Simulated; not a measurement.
Planning a run of the program on BiPO4 (P2_1/m). The input:

```yaml
crystal:
  lattice:
    - [4.709, 0.0, 0.0]
    - [0.0, 7.073, 0.0]
    - [-0.5294454425, 0.0, 4.8421409029]
  atoms:
    - { symbol: Bi, position: [0.1649166619, 0.75, 0.1375081822] }
    - { symbol: Bi, position: [0.8350833381, 0.25, 0.8624918178] }
    - { symbol: P, position: [0.3079813141, 0.25, 0.3742077107] }
    - { symbol: P, position: [0.6920186859, 0.75, 0.6257922893] }
    - { symbol: O, position: [0.2369304934, 0.25, 0.6770108465] }
    - { symbol: O, position: [0.7630695066, 0.75, 0.3229891535] }
    - { symbol: O, position: [0.365178234, 0.75, 0.6061505741] }
    - { symbol: O, position: [0.634821766, 0.25, 0.3938494259] }
    - { symbol: O, position: [0.1753072584, 0.4203437256, 0.2096047843] }
    - { symbol: O, position: [0.8246927416, 0.9203437256, 0.7903952157] }
    - { symbol: O, position: [0.8246927416, 0.5796562744, 0.7903952157] }
    - { symbol: O, position: [0.1753072584, 0.0796562744, 0.2096047843] }
kpoints:
  mp_grid: { grid: [4, 2, 4] }
hamiltonian:
  xc: r2scan
  pseudopotentials: { kind: paw, source: dft }
scf:
  occupations: { method: fixed }
gw:
  n_empty_bands: 1310
  ecut_chi: 234.0
  qp_bands: [v4, c4]
  qp_kpoints: band_edges
  screening: { model: contour_deformation }
```

```sh
dft run input.yaml --threads 3 --pin off --max-ram 92160MiB --backend cuda --events-out ev --progress --plain --runs-dir out --devices 1 --max-vram 13GiB
```

Question: Estimate wall time and host memory on 1 × NVIDIA H100 80GB HBM3 (shared by 6 runs) with 3 threads of AMD EPYC 7R13 (Zen 3), shared host.

It took 4.6 min; on shared hardware allow 2.3 min to 9.3 min. Peak host memory was 13 GiB. The sizes that set the cost: 12457 plane waves a state, 20 irreducible k points, 1362 bands summed, 1307 plane waves in the screening and 9 SCF cycles.

The screening grows as filled bands × empty bands × pairs of k points, times the square of the screening basis for the matrix.

[Paths, hosts, dates, memory and timing lines, banners, echoed tables and standing remarks are left out of the program output.]

[Logs are printed without paths, hosts, clocks, repeated set-up lines and the standing remarks that a program may print on its own settings, such as how far it seeks lower states.]

[Runs of the session that timed out or met a known fault of the program may be left out.]

[Cells called generated may have been cut or substituted from an entry of the Crystallography Open Database or the Materials Project.]

[Hosts, paths, dates, database ids (printed as entryN), source tags and the programs' standing remarks are cut or masked in the printed files.]
